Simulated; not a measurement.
# What SiRh (Pm-3m) distorts into, part 2 of 3

Which phase does SiRh (Pm-3m) fall into along its unstable mode, and how much energy does it gain?

DFT PBEsol, scalar-relativistic, plane waves, PAW; PAW set soft_1.

So far, highest frequency on the path or at a solved wavevector (cm⁻¹): step 2 (response at finite wavevector) 355. Also lowest frequency on the path (cm⁻¹): step 2 -117.

### Step 5. Energy along the mode, all amplitudes (two of the runs are shown above)

An imaginary frequency means negative curvature, so the energy should fall and then rise again as anharmonic terms take over.

This step gave:

```
depth at the lowest point sampled  : 7.632 meV/atom
largest atomic shift at that point : 0.14 Å
```

Table of energy from the parent by largest atomic shift:

| largest atomic shift (Å) | energy from the parent (meV/atom) |
| --- | --- |
| 0.0000 | 0 |
| 0.0400 | -2.18 |
| 0.0800 | -6.18 |
| 0.1400 | -7.63 |
| 0.2200 | 7.53 |

Displacement at unit largest shift by atom:

| atom | x (Å) | y (Å) | z (Å) | size |
| --- | --- | --- | --- | --- |
| Si1 | -0.272 | 0.272 | 0.000 | 0.385 |
| Si2 | 0.000 | 0.000 | 0.000 | 0.000 |
| Si3 | 0.272 | -0.272 | 0.000 | 0.385 |
| Si4 | 0.000 | 0.000 | 0.000 | 0.000 |
| Rh5 | 0.707 | -0.707 | 0.000 | 1.000 |
| Rh6 | -0.707 | 0.707 | 0.000 | 1.000 |
| Rh7 | -0.707 | 0.707 | 0.000 | 1.000 |
| Rh8 | 0.707 | -0.707 | 0.000 | 1.000 |

The lowest of the steps tried is at 0.14 Å, 7.63 meV/atom below the parent; the bottom of the well need not coincide with a step.

### Step 6. Relaxation from the frozen mode

Starting from the lowest point found, all atoms and the cell are let go, so that strain and other modes of the same symmetry can join in.

File input.yaml:

```yaml
crystal:
  lattice:
    - [-2.9472507572, 0.0, 2.9472507572]
    - [-2.9472507572, 2.9472507572, 0.0]
    - [-2.9472507572, -5.8945015144, -2.9472507572]
  atoms:
    - { symbol: Si, position: [0.875, 0.2629129757, 0.375] }
    - { symbol: Si, position: [0.625, 0.75, 0.125] }
    - { symbol: Si, position: [0.375, 0.2370870243, 0.875] }
    - { symbol: Si, position: [0.125, 0.75, 0.625] }
    - { symbol: Rh, position: [0.75, 0.466411087, 0.75] }
    - { symbol: Rh, position: [0.5, 1.033588913, 0.5] }
    - { symbol: Rh, position: [0.25, 0.533588913, 0.25] }
    - { symbol: Rh, position: [1.0, 0.966411087, 1.0] }
kpoints:
  mp_grid: { grid: [12, 12, 12] }
hamiltonian:
  xc: pbesol
  pseudopotentials: { kind: paw, paw: { folder: soft_1 }, xc_functional: pbe }
scf:
  occupations: { method: methfessel_paxton, width: 0.2 }
output:
  forces: true
  stress: true
  eigenvalues: true
relax:
  adjacent_minimum: "off"
  f_tol: 0.002
  max_steps: 120
  cell: { stress_tol: 0.03 }
```

The run is started by

```
> dft run input.yaml --threads 4 --pin off --max-ram 10240MiB --backend cpu --events-out ev --progress --plain --runs-dir out
```

Numbers of over 12 decimals in the logs are rounded to 6 here.

The program printed:

```text
[...]
Crystal: 8 atoms, lattice volume = 102.403 Å³
Basis set: ecut = 420 eV, 1973 PW (Γ), exchange–correlation on 60×60×100 points (8 copies of the dense FFT grid, shifted against one another)
Bands: 51, of which v1, the nominal top of the filled ones, is band 42 counted from 1 (41 counted from 0)
Symmetry: 4 space group operations
[...]
k-points: 476 of 1728
[...]
SCF iter   1: F=—  HF=-27849.409742 eV  |F-HF|=—  |Δ(HF+E_count)|=         —  Δρ=1.15e-1  dr2=1.64e1  ethr=3.10e-3  ⟨swp⟩=7.5  Hψ=96314  notcnv=0
[...]
SCF iter   7: F=-27846.120051 eV  HF=-27846.120051 eV  |F-HF|=1.13e-8  |Δ(HF+E_count)|=   8.95e-8  S|Δr|=    0.00e0  Δρ=8.19e-6  dr2=4.18e-8  ethr=1.19e-10  ⟨swp⟩=10.5  Hψ=105780  notcnv=0
SCF 1 converged in 7 iterations: F = -27846.120051 eV  dr2 = 4.18e-8
[...]
relax step   1: F+E_penalty+E_count = -27846.12005076 eV  Δ(F+E_penalty+E_count) = +0.000e0 eV  max|allowed force component| = 3.712e-1 eV/Å  Δτ_max = 0.0000 Å  P = +0.923 GPa  Ω = 102.403 Å³  (7 SCF iters, dr2 threshold 1.00e-7 eV, accepted)
Crystal: 8 atoms, lattice volume = 102.772 Å³
Basis set: ecut = 420 eV, 1965 PW (Γ), exchange–correlation on 60×60×100 points (8 copies of the dense FFT grid, shifted against one another)
[...]
iter 1 solved again at ethr=1.76e-5 eV; its pass at ethr=3.10e-3 eV (dr2=1.48e-2 eV) is discarded
[...]
SCF iter   5: F=-27846.176988 eV  HF=-27846.176988 eV  |F-HF|=1.15e-7  |Δ(HF+E_count)|=   7.17e-7  S|Δr|=    0.00e0  Δρ=1.39e-5  dr2=1.77e-7  ethr=9.52e-10  ⟨swp⟩=6.3  Hψ=97637  notcnv=0
SCF 2 converged in 5 iterations: F = -27846.176988 eV  dr2 = 1.77e-7
relax step   2: F+E_penalty+E_count = -27846.17698818 eV  Δ(F+E_penalty+E_count) = -5.694e-2 eV  max|allowed force component| = 1.626e-1 eV/Å  Δτ_max = 0.0217 Å  P = -0.117 GPa  Ω = 102.772 Å³  energy of the carried Pulay correction = -1.484e-4 eV  (5 SCF iters, dr2 threshold 8.00e-7 eV, accepted)
Crystal: 8 atoms, lattice volume = 103.157 Å³
Basis set: ecut = 420 eV, 2009 PW (Γ), exchange–correlation on 60×60×100 points (8 copies of the dense FFT grid, shifted against one another)
[...]
SCF iter   6: F=-27846.225343 eV  HF=-27846.225343 eV  |F-HF|=8.08e-8  |Δ(HF+E_count)|=   7.58e-7  S|Δr|=    0.00e0  Δρ=1.35e-5  dr2=1.52e-7  ethr=9.52e-10  ⟨swp⟩=6.3  Hψ=97733  notcnv=0
SCF 3 converged in 6 iterations: F = -27846.225343 eV  dr2 = 1.52e-7
relax step   3: F+E_penalty+E_count = -27846.22534262 eV  Δ(F+E_penalty+E_count) = -4.835e-2 eV  max|allowed force component| = 4.663e-1 eV/Å  Δτ_max = 0.0716 Å  P = -0.347 GPa  Ω = 103.157 Å³  energy of the carried Pulay correction = -3.022e-4 eV  (6 SCF iters, dr2 threshold 8.00e-7 eV, accepted)
[... from here on, the SCF cycles and remarks between the steps are left out ...]
relax step   4: F+E_penalty+E_count = -27846.27799319 eV  Δ(F+E_penalty+E_count) = -5.265e-2 eV  max|allowed force component| = 1.817e-1 eV/Å  Δτ_max = 0.0223 Å  P = -1.228 GPa  Ω = 103.428 Å³  energy of the carried Pulay correction = -4.103e-4 eV  (5 SCF iters, dr2 threshold 8.00e-7 eV, accepted)
relax step   5: F+E_penalty+E_count = -27846.35403459 eV  Δ(F+E_penalty+E_count) = -7.604e-2 eV  max|allowed force component| = 1.105e-1 eV/Å  Δτ_max = 0.1143 Å  P = +3.399 GPa  Ω = 102.251 Å³  energy of the carried Pulay correction = +6.116e-5 eV  (6 SCF iters, dr2 threshold 8.00e-7 eV, accepted)
relax step   6: F+E_penalty+E_count = -27846.37302159 eV  Δ(F+E_penalty+E_count) = -1.899e-2 eV  max|allowed force component| = 2.418e-1 eV/Å  Δτ_max = 0.0561 Å  P = -1.314 GPa  Ω = 104.986 Å³  energy of the carried Pulay correction = -1.026e-3 eV  (6 SCF iters, dr2 threshold 8.00e-7 eV, accepted)
relax step   7: F+E_penalty+E_count = -27846.40564988 eV  Δ(F+E_penalty+E_count) = -3.263e-2 eV  max|allowed force component| = 5.265e-2 eV/Å  Δτ_max = 0.0416 Å  P = -0.141 GPa  Ω = 104.471 Å³  energy of the carried Pulay correction = -8.233e-4 eV  (5 SCF iters, dr2 threshold 8.00e-7 eV, accepted)
relax step   8: F+E_penalty+E_count = -27846.40757315 eV  Δ(F+E_penalty+E_count) = -1.923e-3 eV  max|allowed force component| = 2.842e-2 eV/Å  Δτ_max = 0.0124 Å  P = +0.005 GPa  Ω = 104.649 Å³  energy of the carried Pulay correction = -8.936e-4 eV  (5 SCF iters, dr2 threshold 8.00e-7 eV, accepted)
relax step   9: F+E_penalty+E_count = -27846.40882489 eV  Δ(F+E_penalty+E_count) = -1.252e-3 eV  max|allowed force component| = 1.051e-2 eV/Å  Δτ_max = 0.0098 Å  P = +0.395 GPa  Ω = 104.692 Å³  energy of the carried Pulay correction = -9.104e-4 eV  (5 SCF iters, dr2 threshold 7.43e-7 eV, accepted)
relax step  10: F+E_penalty+E_count = -27846.40903911 eV  Δ(F+E_penalty+E_count) = -2.142e-4 eV  max|allowed force component| = 5.175e-3 eV/Å  Δτ_max = 0.0030 Å  P = -0.088 GPa  Ω = 104.881 Å³  energy of the carried Pulay correction = -9.845e-4 eV  (4 SCF iters, dr2 threshold 7.27e-7 eV, accepted)
relax step  11: F+E_penalty+E_count = -27846.40907613 eV  Δ(F+E_penalty+E_count) = -3.702e-5 eV  max|allowed force component| = 4.363e-4 eV/Å  Δτ_max = 0.0007 Å  P = -0.000 GPa  Ω = 104.836 Å³  energy of the carried Pulay correction = -9.668e-4 eV  (4 SCF iters, dr2 threshold 2.69e-8 eV, accepted)
relax step  12: F+E_penalty+E_count = -27846.41382807 eV  Δ(F+E_penalty+E_count) = -4.752e-3 eV  max|allowed force component| = 6.897e-4 eV/Å  Δτ_max = 0.0000 Å  P = +0.074 GPa  Ω = 104.836 Å³  stress off target by 2.15e-1 GPa  SCF on the basis re-selected at this cell (its energy is not comparable with the rows above)  (6 SCF iters)
relax step  13: F+E_penalty+E_count = -27846.41400752 eV  Δ(F+E_penalty+E_count) = -1.795e-4 eV  max|allowed force component| = 3.326e-3 eV/Å  Δτ_max = 0.0040 Å  P = +0.013 GPa  Ω = 104.966 Å³  energy of the carried Pulay correction = -4.606e-5 eV  (4 SCF iters, dr2 threshold 1.16e-7 eV, accepted)
relax step  14: F+E_penalty+E_count = -27846.41400445 eV  Δ(F+E_penalty+E_count) = +3.069e-6 eV  max|allowed force component| = 2.083e-3 eV/Å  Δτ_max = 0.0022 Å  P = +0.006 GPa  Ω = 105.002 Å³  energy of the carried Pulay correction = -5.946e-5 eV  (6 SCF iters, dr2 threshold 6.92e-10 eV, accepted)
relax step  15: F+E_penalty+E_count = -27846.41400585 eV  Δ(F+E_penalty+E_count) = -1.404e-6 eV  max|allowed force component| = 9.903e-4 eV/Å  Δτ_max = 0.0006 Å  P = -0.001 GPa  Ω = 105.004 Å³  energy of the carried Pulay correction = -6.028e-5 eV  (5 SCF iters, dr2 threshold 2.71e-10 eV, accepted)
[...]
SCF iter   4: F=-27846.414064 eV  HF=-27846.414064 eV  |F-HF|=1.09e-11  |Δ(HF+E_count)|=  7.28e-10  S|Δr|=    0.00e0  Δρ=9.51e-8  dr2=5.43e-12  ethr=1.00e-12  ⟨swp⟩=8.1  Hψ=124210  notcnv=0
SCF 16 converged in 4 iterations: F = -27846.414064 eV  dr2 = 5.43e-12
relax step  16: F+E_penalty+E_count = -27846.41406378 eV  Δ(F+E_penalty+E_count) = -5.793e-5 eV  max|allowed force component| = 9.788e-4 eV/Å  Δτ_max = 0.0000 Å  P = -0.002 GPa  Ω = 105.004 Å³  stress off target by 4.43e-3 GPa  SCF on the basis re-selected at this cell (its energy is not comparable with the rows above)  (4 SCF iters)
[...]
SCF converged after 4 iterations
[...]
Free energy (F): -27846.414064 eV
[...]
Internal energy: -27846.412763 eV  (E = F + TS)
E sigma→0 (E₀):  -27846.413739 eV
Entropy (-TS):   -0.001301 eV (-0.163 meV/atom)
Fermi energy:    18.250018 eV
[...]
--- Forces (eV/Å), atoms counted from 1 ---
  atom   1  Si    -0.00002265     0.00002265    -0.00000000
  atom   2  Si    -0.00000000     0.00000000     0.00000000
  atom   3  Si     0.00002265    -0.00002265     0.00000000
  atom   4  Si     0.00000000     0.00000000     0.00000000
  atom   5  Rh    -0.00020910     0.00032797     0.00097875
  atom   6  Rh     0.00020910    -0.00032797    -0.00097875
  atom   7  Rh     0.00032797    -0.00020910     0.00097875
  atom   8  Rh    -0.00032797     0.00020910    -0.00097875
  max |Σ_I F_I| component: 0.00e0 eV/Å
--- Stress (GPa, compression-positive) ---
       -0.002077      -0.001344      -0.001283
       -0.001344      -0.002077      -0.001283
       -0.001283      -0.001283      -0.001148
  P = ⅓ Tr σ = -0.0018 GPa (-0.018 kbar)
--- Band table (eV; the first three rows and the last of 476) ---
  k-point 0: bands = [... 38 lower, 17.3145, 17.4970, 18.8744, 18.9350, 18.9798, 20.4141, 20.5457, 20.5922, ... 5 higher]
  k-point 1: bands = [... 38 lower, 17.2857, 17.5231, 18.6546, 18.8657, 19.2645, 20.3817, 20.4820, 20.5857, ... 5 higher]
  k-point 2: bands = [... 38 lower, 17.2273, 17.5784, 18.3930, 18.8446, 19.5194, 20.0478, 20.3490, 20.3840, ... 5 higher]
  k-point 475: bands = [... 38 lower, 15.5554, 16.2322, 16.7281, 17.9959, 18.5045, 19.4212, 19.4420, 19.9534, ... 5 higher]
--- Relaxed structure (14 steps of the walk, 14 accepted, 2 SCFs on fresh bases) ---
  F+E_penalty+E_count = -27846.41406378 eV   max|allowed force component| = 9.788e-4 eV/Å   (the final SCF, on the basis selected at the relaxed cell)
  cell:  # Å, volume = 105.0043 Å³
    - [-3.072136, 0.166137, 2.761556]
    - [-3.238273, 3.238273, 0.0]
    - [-2.778504, -6.016776, -2.800197]
  atoms:
    - { symbol: Si, position: [0.875, 0.304934, 0.375000] }
    - { symbol: Si, position: [0.625000, 0.75, 0.125000] }
    - { symbol: Si, position: [0.375, 0.195066, 0.875000] }
    - { symbol: Si, position: [0.125, 0.75, 0.625] }
    - { symbol: Rh, position: [0.766760, 0.415763, 0.764507] }
    - { symbol: Rh, position: [0.483240, 1.084237, 0.485493] }
    - { symbol: Rh, position: [0.266760, 0.581984, 0.264507] }
    - { symbol: Rh, position: [0.983240, 0.918016, 0.985493] }
```

The job ended after 9.5 min (4 threads of Arm Neoverse V1, shared host; peak memory 1.8 GiB; 38 min of CPU time).

The steps of the relaxation:

```
step  energy less that of the first step (eV)  largest force component (eV/Å)  pressure (GPa)  volume (Å³)
   1                                   0.0000                          0.3712            0.92       102.40
   2                                  -0.0569                          0.1626           -0.12       102.77
   3                                  -0.1053                          0.4663           -0.35       103.16
   4                                  -0.1579                          0.1817           -1.23       103.43
   5                                  -0.2340                          0.1105            3.40       102.25
   6                                  -0.2530                          0.2418           -1.31       104.99
   7                                  -0.2856                          0.0526           -0.14       104.47
   8                                  -0.2875                          0.0284            0.00       104.65
   9                                  -0.2888                          0.0105            0.40       104.69
  10                                  -0.2890                          0.0052           -0.09       104.88
  11                                  -0.2890                          0.0004            0.00       104.84
 12*                                  -0.2938                          0.0007            0.07       104.84
  13                                  -0.2940                          0.0033            0.01       104.97
  14                                  -0.2940                          0.0021            0.01       105.00
  15                                  -0.2940                          0.0010            0.00       105.00
 16*                                  -0.2940                          0.0010            0.00       105.00
```

Relaxation steps marked * repeat the geometry before them on a plane-wave basis chosen anew for their cell, so energy and pressure can jump there.

The run keeps the 4 symmetry operations that it works with, so distortions that break them were not tested.

| cell as run | before | after | change |
| --- | --- | --- | --- |
| a (Å) | 4.168 | 4.134 | -0.8 % |
| b (Å) | 4.168 | 4.580 | +9.9 % |
| c (Å) | 7.219 | 7.195 | -0.3 % |
| α (°) | 106.78 | 108.56 | +1.7 % |
| β (°) | 90.00 | 90.38 | +0.4 % |
| γ (°) | 60.00 | 56.37 | -6.1 % |
| volume (Å³/atom) | 12.80 | 13.13 | +2.5 % |

The atoms that moved most (Å, as changes of fractional coordinates times the final cell):

```
atom      dx      dy      dz  length
 Rh5   0.072  -0.249   0.006   0.259
 Rh6  -0.072   0.249  -0.006   0.259
 Rh8   0.249  -0.072  -0.006   0.259
 Rh7  -0.249   0.072   0.006   0.259
 Si3   0.136  -0.136   0.000   0.192
 Si1  -0.136   0.136   0.000   0.192
```

Numbers from this step:

```yaml
pressure: -0.001767 GPa
volume_per_atom: 13.13 Å³
```

The distorted start has space group C2/c; the relaxation ends in C2/c.

### Step 7. The new phase in its own primitive cell

The relaxed structure is symmetrised, reduced to its primitive cell and relaxed tightly, as its phonons need.

input.yaml, the sections that differ from step 6:

```yaml
crystal:
  lattice:
    - [3.4421808816, -2.2898046725, 0.0]
    - [3.4421808816, 2.2898046725, 0.0]
    - [-1.9760650477, 0.0, 6.6610872759]
  atoms:
    - { symbol: Si, position: [0.6950664735, 0.3049335265, 0.25] }
    - { symbol: Si, position: [0.5, 0.0, 0.5] }
    - { symbol: Si, position: [0.3049335265, 0.6950664735, 0.75] }
    - { symbol: Si, position: [0.0, 0.5, 0.0] }
    - { symbol: Rh, position: [0.6924773678, 0.0262557733, 0.8604930289] }
    - { symbol: Rh, position: [0.3075226322, 0.9737442267, 0.1395069711] }
    - { symbol: Rh, position: [0.0262557733, 0.6924773678, 0.3604930289] }
    - { symbol: Rh, position: [0.9737442267, 0.3075226322, 0.6395069711] }
kpoints:
  mp_grid: { grid: [10, 10, 6] }
relax:
  adjacent_minimum: "off"
  f_tol: 0.001
  max_steps: 60
  cell: { stress_tol: 0.01 }
# hamiltonian, scf, output: as in step 6
```

The program printed:

```text
[...]
Crystal: 8 atoms, lattice volume = 105.004 Å³
Basis set: ecut = 420 eV, 2039 PW (Γ), exchange–correlation on 60×60×96 points (8 copies of the dense FFT grid, shifted against one another)
Bands: 51, of which v1, the nominal top of the filled ones, is band 42 counted from 1 (41 counted from 0)
Symmetry: 4 space group operations
[...]
k-points: 172 of 600
[...]
- { symbol: Si, position: [0.695794, 0.304206, 0.25] }
    - { symbol: Si, position: [0.5, -8.326672684688674e-17, 0.5] }
    - { symbol: Si, position: [0.304206, 0.695794, 0.750000] }
    - { symbol: Si, position: [-5.215351262834178e-17, 0.500000, 0] }
    - { symbol: Rh, position: [0.692974, 0.025075, 0.860305] }
    - { symbol: Rh, position: [0.307026, 0.974925, 0.139695] }
    - { symbol: Rh, position: [0.025075, 0.692974, 0.360305] }
    - { symbol: Rh, position: [0.974925, 0.307026, 0.639695] }
[key lines of the parts left out:]
SCF converged after 5 iterations
Free energy (F): -27846.412514 eV
Fermi energy:    18.234135 eV
P = ⅓ Tr σ = -0.0004 GPa (-0.004 kbar)
```

It took 96 s on 4 threads; peak memory 0.91 GiB.

Step by step:

| step | energy less that of the first step (eV) | largest force component (eV/Å) | pressure (GPa) | volume (Å³) |
| --- | --- | --- | --- | --- |
| 1 | 0.0000 | 0.0076 | -0.01 | 105.00 |
| 2 | 0.0000 | 0.0054 | -0.02 | 105.02 |
| 3 | -0.0001 | 0.0030 | 0.07 | 105.04 |
| 4 | 0.0000 | 0.0026 | -0.05 | 105.13 |
| 5 | -0.0001 | 0.0014 | 0.00 | 105.10 |
| 6 | -0.0001 | 0.0001 | 0.00 | 105.10 |
| 7* | -0.0001 | 0.0001 | 0.00 | 105.10 |

Relaxation steps marked * repeat the geometry before them on a plane-wave basis chosen anew for their cell, so energy and pressure can jump there.

The run keeps the 4 symmetry operations that it works with, so distortions that break them were not tested.

```
     cell as run  before   after  change
           a (Å)   4.134   4.135  +0.0 %
           b (Å)   4.134   4.135  +0.0 %
           c (Å)   6.948   6.946  -0.0 %
           α (°)  103.70  103.71  +0.0 %
           β (°)  103.70  103.71  +0.0 %
           γ (°)   67.27   67.37  +0.2 %
volume (Å³/atom)   13.13   13.14  +0.1 %
```

Numbers from this step:

```
pressure        : -3.58e-4 GPa
volume per atom : 13.14 Å³
```

The largest force component left is 0.12 meV/Å and the pressure is 0.000 GPa, within the tolerances set. The cell now holds 13.14 Å³/atom.

(Continued in part 3 of 3.)

[Logs are printed without paths, hosts, clocks, repeated set-up lines and the standing remarks that a program may print on its own settings, such as how far it seeks lower states.]

[Hosts, paths, dates, database ids (printed as entryN), source tags and the programs' standing remarks are cut or masked in the printed files.]
